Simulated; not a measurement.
# CrSBr: which magnetic order is lowest, part 2 of 2

Does CrSBr prefer parallel or opposed moments?

Plane-wave spin-polarised DFT; first run at PBEsol with U = 3.5 eV on Cr d; each input names its own settings.

So far, largest site moment (μB): step 2 (start 1: ferro ++) 2.95; step 3 (run 2 (antiferro q=(1/2,1/2,0) +−+−)) 2.90.

## (4) Order 3, typed as antiferro +−

Level of this step: PBEsol with U = 3.5 eV on Cr d; plane-wave spin-polarised DFT, collinear, default PAW files, self-consistent single point.

The density is converged from the given moments; the state reached depends on that start.

To compare like with like, the orbital state of the lowest run so far is carried over.

Contents of input.yaml:

```yaml
crystal:
  lattice:
    - [3.54045614, 0.0, 0.0]
    - [0.0, 4.75547185, 0.0]
    - [0.0, 0.0, 8.39404235]
  atoms:
    - { symbol: Cr, position: [0.5, 0.0, 0.8787434], spin: 3.0 }
    - { symbol: Cr, position: [0.0, 0.5, 0.1212566], spin: -3.0 }
    - { symbol: S, position: [0.5, 0.5, 0.92950143] }
    - { symbol: S, position: [0.0, 0.0, 0.07049857] }
    - { symbol: Br, position: [0.0, 0.0, 0.66595786] }
    - { symbol: Br, position: [0.5, 0.5, 0.33404214] }
magnetization:
  spin_polarized: true
kpoints:
  mp_grid: { grid: [8, 6, 4] }
hamiltonian:
  xc: pbesol
  hubbard:
    occupation_matrices:
      a0_more:
        matrix:
          - [0.865, 0.0, 0.0, -0.2066, 0.0]
          - [0.0, 0.5446, 0.0, 0.0, 0.0]
          - [0.0, 0.0, 0.9799, 0.0, 0.0]
          - [-0.2066, 0.0, 0.0, 0.6346, 0.0]
          - [0.0, 0.0, 0.0, 0.0, 0.9869]
      a0_less:
        matrix:
          - [0.1037, 0.0, 0.0, 0.0759, 0.0]
          - [0.0, 0.2523, 0.0, 0.0, 0.0]
          - [0.0, 0.0, 0.0621, 0.0, 0.0]
          - [0.0759, 0.0, 0.0, 0.2006, 0.0]
          - [0.0, 0.0, 0.0, 0.0, 0.0627]
      a1_more:
        matrix:
          - [0.865, 0.0, 0.0, -0.2066, 0.0]
          - [0.0, 0.5446, 0.0, 0.0, 0.0]
          - [0.0, 0.0, 0.9799, 0.0, 0.0]
          - [-0.2066, 0.0, 0.0, 0.6346, 0.0]
          - [0.0, 0.0, 0.0, 0.0, 0.9869]
      a1_less:
        matrix:
          - [0.1037, 0.0, 0.0, 0.0759, 0.0]
          - [0.0, 0.2523, 0.0, 0.0, 0.0]
          - [0.0, 0.0, 0.0621, 0.0, 0.0]
          - [0.0759, 0.0, 0.0, 0.2006, 0.0]
          - [0.0, 0.0, 0.0, 0.0, 0.0627]
    sites:
      - { site: 0, l: d, u_eff: 3.5, starting_ns: [{ spin: up, occupation_matrix: a0_more }, { spin: down, occupation_matrix: a0_less }] }
      - { site: 1, l: d, u_eff: 3.5, starting_ns: [{ spin: up, occupation_matrix: a1_less }, { spin: down, occupation_matrix: a1_more }] }
    projectors: ortho-atomic
scf:
  occupations: { method: fermi_dirac, width: 0.1 }
  lower_state_search: "off"
checkpoint:
  write: ground.run
  compress: false
  write_wavefunctions: false
  write_every: 100000
```

The run is started by

```
dft run input.yaml --threads 8 --pin off --max-ram 15360MiB --backend cpu --events-out ev --progress --plain --runs-dir out
```

Numbers of over 12 decimals in the logs are rounded to 6 here.

Log:

```text
[...]
Crystal: 6 atoms, lattice volume = 141.327 Å³
Basis set: ecut = 420 eV, 2721 PW (Γ)
Bands: 36, of which v1, the nominal top of the filled ones, is band 27 counted from 1 (26 counted from 0)
Symmetry: 4 space group operations
[...]
k-points: 60 of 192 (time reversal used)
[...]
Starting moments: Σ|m| = 6 μB on 2 of 6 sites
[...]
Free energy (F): -13941.224097 eV
[...]
Internal energy: -13941.218028 eV  (E = F + TS)
E sigma→0 (E₀):  -13941.221062 eV
Entropy (-TS):   -0.006070 eV (-1.012 meV/atom)
Fermi energy:    5.264070 eV
[...]
--- Specified on-site occupations, and those of the state reported ---
  electrons in the specified blocks: 9.3848 specified, 9.3710 found
[...]
Occupation matrices written to <dir>
[key lines of the parts left out:]
SCF converged after 21 iterations
Magnetization: 0.0000 μB (27.0000 up, 27.0000 down)
```

The job ended after 14 s (8 threads of Arm Neoverse V2, shared host; peak memory 0.89 GiB).

Site moment by atom:

| atom | site moment (μB) |
| --- | --- |
| Cr1 | 2.90 |
| Cr2 | -2.90 |
| S3 | 0.04 |
| S4 | -0.04 |
| Br5 | -0.06 |
| Br6 | 0.06 |

The run ends antiferromagnetic, with moments up to 2.90 μB, 21.9 meV an atom above the first run in free energy.

## (5) Start 4: antiferro q=(0,1/2,0) +−+−

The density is converged from the given moments; the state reached depends on that start.

To compare like with like, the orbital state of the lowest run so far is carried over.

This order needs a doubled cell of 12 atoms.

input.yaml: that of step 4 with these lines changed.

```diff
@@ -3,3 +3,3 @@
     - [3.54045614, 0.0, 0.0]
-    - [0.0, 4.75547185, 0.0]
+    - [0.0, 9.5109437, 0.0]
     - [0.0, 0.0, 8.39404235]
@@ -7,7 +7,13 @@
     - { symbol: Cr, position: [0.5, 0.0, 0.8787434], spin: 3.0 }
-    - { symbol: Cr, position: [0.0, 0.5, 0.1212566], spin: -3.0 }
-    - { symbol: S, position: [0.5, 0.5, 0.92950143] }
+    - { symbol: Cr, position: [0.5, 0.5, 0.8787434], spin: -3.0 }
+    - { symbol: Cr, position: [0.0, 0.25, 0.1212566], spin: 3.0 }
+    - { symbol: Cr, position: [0.0, 0.75, 0.1212566], spin: -3.0 }
+    - { symbol: S, position: [0.5, 0.25, 0.92950143] }
+    - { symbol: S, position: [0.5, 0.75, 0.92950143] }
     - { symbol: S, position: [0.0, 0.0, 0.07049857] }
+    - { symbol: S, position: [0.0, 0.5, 0.07049857] }
     - { symbol: Br, position: [0.0, 0.0, 0.66595786] }
-    - { symbol: Br, position: [0.5, 0.5, 0.33404214] }
+    - { symbol: Br, position: [0.0, 0.5, 0.66595786] }
+    - { symbol: Br, position: [0.5, 0.25, 0.33404214] }
+    - { symbol: Br, position: [0.5, 0.75, 0.33404214] }
 magnetization:
@@ -15,3 +21,3 @@
 kpoints:
-  mp_grid: { grid: [8, 6, 4] }
+  mp_grid: { grid: [8, 3, 4] }
 hamiltonian:
@@ -50,3 +56,5 @@
       - { site: 0, l: d, u_eff: 3.5, starting_ns: [{ spin: up, occupation_matrix: a0_more }, { spin: down, occupation_matrix: a0_less }] }
-      - { site: 1, l: d, u_eff: 3.5, starting_ns: [{ spin: up, occupation_matrix: a1_less }, { spin: down, occupation_matrix: a1_more }] }
+      - { site: 1, l: d, u_eff: 3.5, starting_ns: [{ spin: up, occupation_matrix: a0_less }, { spin: down, occupation_matrix: a0_more }] }
+      - { site: 2, l: d, u_eff: 3.5, starting_ns: [{ spin: up, occupation_matrix: a1_more }, { spin: down, occupation_matrix: a1_less }] }
+      - { site: 3, l: d, u_eff: 3.5, starting_ns: [{ spin: up, occupation_matrix: a1_less }, { spin: down, occupation_matrix: a1_more }] }
     projectors: ortho-atomic
```

Log:

```text
[...]
Crystal: 12 atoms, lattice volume = 282.653 Å³
Basis set: ecut = 420 eV, 5481 PW (Γ)
Bands: 72, of which v1, the nominal top of the filled ones, is band 54 counted from 1 (53 counted from 0)
Symmetry: 4 space group operations
[...]
k-points: 35 of 96
[...]
Starting moments: Σ|m| = 12 μB on 4 of 12 sites
[...]
Free energy (F): -27882.545466 eV
[...]
Internal energy: -27882.544544 eV  (E = F + TS)
E sigma→0 (E₀):  -27882.545005 eV
Entropy (-TS):   -0.000922 eV (-0.077 meV/atom)
Fermi energy:    5.546080 eV
[...]
--- Specified on-site occupations, and those of the state reported ---
  electrons in the specified blocks: 18.7696 specified, 18.7406 found
[...]
Occupation matrices written to <dir>
[key lines of the parts left out:]
SCF converged after 17 iterations
Magnetization: 0.0000 μB (54.0000 up, 54.0000 down)
```

The job ended after 10 s (8 threads; peak memory 1.9 GiB; 78 s of CPU time).

The run ends antiferromagnetic, with moments up to 2.94 μB, 13.8 meV an atom above the first run in free energy.

## (6) Run 5 (antiferro q=(1/2,0,0) +−+−)

To compare like with like, the orbital state of the lowest run so far is carried over.

The cell is doubled to 12 atoms to hold this order.

This run holds the same structure in another cell (a 3.540 → 7.081 Å, b 9.511 → 4.755 Å).

input.yaml, the sections that differ from step 5:

```yaml
crystal:
  lattice:
    - [7.08091228, 0.0, 0.0]
    - [0.0, 4.75547185, 0.0]
    - [0.0, 0.0, 8.39404235]
  atoms:
    - { symbol: Cr, position: [0.25, 0.0, 0.8787434], spin: 3.0 }
    - { symbol: Cr, position: [0.75, 0.0, 0.8787434], spin: -3.0 }
    - { symbol: Cr, position: [0.0, 0.5, 0.1212566], spin: 3.0 }
    - { symbol: Cr, position: [0.5, 0.5, 0.1212566], spin: -3.0 }
    - { symbol: S, position: [0.25, 0.5, 0.92950143] }
    - { symbol: S, position: [0.75, 0.5, 0.92950143] }
    - { symbol: S, position: [0.0, 0.0, 0.07049857] }
    - { symbol: S, position: [0.5, 0.0, 0.07049857] }
    - { symbol: Br, position: [0.0, 0.0, 0.66595786] }
    - { symbol: Br, position: [0.5, 0.0, 0.66595786] }
    - { symbol: Br, position: [0.25, 0.5, 0.33404214] }
    - { symbol: Br, position: [0.75, 0.5, 0.33404214] }
kpoints:
  mp_grid: { grid: [4, 6, 4] }
# magnetization, hamiltonian, scf, checkpoint: as in step 5
```

Log:

```text
[...]
Crystal: 12 atoms, lattice volume = 282.653 Å³
Basis set: ecut = 420 eV, 5481 PW (Γ)
Bands: 72, of which v1, the nominal top of the filled ones, is band 54 counted from 1 (53 counted from 0)
Symmetry: 4 space group operations
[...]
k-points: 40 of 96
[...]
Starting moments: Σ|m| = 12 μB on 4 of 12 sites
[...]
Free energy (F): -27882.453160 eV
[...]
Internal energy: -27882.443430 eV  (E = F + TS)
E sigma→0 (E₀):  -27882.448295 eV
Entropy (-TS):   -0.009730 eV (-0.811 meV/atom)
Fermi energy:    5.252446 eV
[...]
--- Specified on-site occupations, and those of the state reported ---
  electrons in the specified blocks: 18.7696 specified, 18.7468 found
[...]
Occupation matrices written to <dir>
[key lines of the parts left out:]
SCF converged after 19 iterations
Magnetization: 0.0000 μB (54.0000 up, 54.0000 down)
```

Wall time 13 s (8 threads); peak memory 2.1 GiB.

The run ends antiferromagnetic, with moments up to 2.89 μB, 21.5 meV an atom above the first run in free energy.

## (7) Ranking

Lowest of the starts tried; no proof of the ground state. Ranking, by row:

| typed order | final state | order kept | energy over the lowest (meV an atom) | energy (meV a magnetic atom) | largest moment (μB) | net moment (μB a cell) | atoms |
| --- | --- | --- | --- | --- | --- | --- | --- |
| ferro ++ | ferromagnetic | yes | 0 | 0 | 2.95 | 6.001 | 6 |
| antiferro q=(0,1/2,0) +-+- | antiferromagnetic | yes | 13.84 | 41.52 | 2.942 | 0 | 12 |
| antiferro q=(1/2,0,0) +-+- | antiferromagnetic | yes | 21.53 | 64.59 | 2.887 | 0 | 12 |
| antiferro +- | antiferromagnetic | yes | 21.95 | 65.83 | 2.898 | 0 | 6 |
| antiferro q=(1/2,1/2,0) +-+- | antiferromagnetic | yes | 24.26 | 72.77 | 2.903 | 0 | 12 |

## (8) Against a Heisenberg model

Couplings from a run on the lowest state (constrained moments), for some of the shells:

| pair | distance (Å) | mean J (meV) | range within the shell (meV) |
| --- | --- | --- | --- |
| Cr–Cr | 3.54 | 8.59 | 0 |
| Cr–Cr | 3.60 | 7.87 | 0 |
| Cr–Cr | 4.76 | 2.80 | 0 |
| Cr–Cr | 5.93 | -0.154 | 0 |
| Cr–Cr | 6.16 | 0.0606 | 0 |
| Cr–Cr | 7.02 | 0.0337 | 0 |
| Cr–Cr | 7.08 | -0.684 | 0 |
| Cr–Cr | 7.63 | 0.449 | 0 |

With E = −Σ J e·e over ordered pairs, summed pair by pair out to 11.94 Å, the orders cost (meV a magnetic atom):

| typed order | self-consistent | from the couplings |
| --- | --- | --- |
| ferro ++ | 0.0 | 0.0 |
| antiferro q=(0,1/2,0) +-+- | 41.5 | 43.6 |
| antiferro q=(1/2,0,0) +-+- | 64.6 | 66.9 |
| antiferro +- | 65.8 | 67.2 |
| antiferro q=(1/2,1/2,0) +-+- | 72.8 | 79.3 |

## (9) Summary of results

- lowest state found: ferromagnetic (typed ferro ++)
- largest site moment in that state: 2.95 μB
- net moment a cell in that state: 6 μB
- next state: antiferromagnetic, 41.5 meV a magnetic atom higher

**Reading.** Of the runs that finished, the ferromagnetic state from the start «ferro ++» lies lowest, with moments up to 2.95 μB, 42 meV a magnetic atom below the next, an antiferromagnetic state. The moments on Cr change by no more than 3 % between the orders, so they keep their size. The couplings rank the orders as the self-consistent runs do; the largest miss is 6.51 meV, on an order at 72.8 meV.

Caveats: The k meshes of the cells are not all equivalent, which blurs small differences. Only the starts of this study were tried, which is no proof of the ground state: further patterns and wavevectors are not in the ranking. Computed site moments are spin alone, and a bulk measurement is set against the net moment of the parallel state; measured ones hold the orbital part as well. The cell is a computed entry of a database, at its computed volume; whether it is the phase that this substance takes at low temperature was not checked, so the results belong to this structure alone.

Computed beside measured:

```
                                     quantity  measured  PBEsol with U = 3.5 eV on Cr d
moment (net of the parallel state, a Cr) (μB)      2.75                   3.00 (+9.1 %)
```

Measured values from arxiv:2203.09582 (2022).

Verdict: The moment is off by +9.1 %. No cell relaxation is part of this session.

[Logs and program files are shortened in this print: banners, set-up blocks, solver, clock and traceback lines can be left out without a mark of their own.]

[Logs are printed without paths, hosts, clocks, repeated set-up lines and the standing remarks that a program may print on its own settings, such as how far it seeks lower states.]

[Hosts, paths, dates, database ids (printed as entryN), source tags and the programs' standing remarks are cut or masked in the printed files.]

[Where a cell is said to come from a database of computed structures, the database is the Materials Project.]
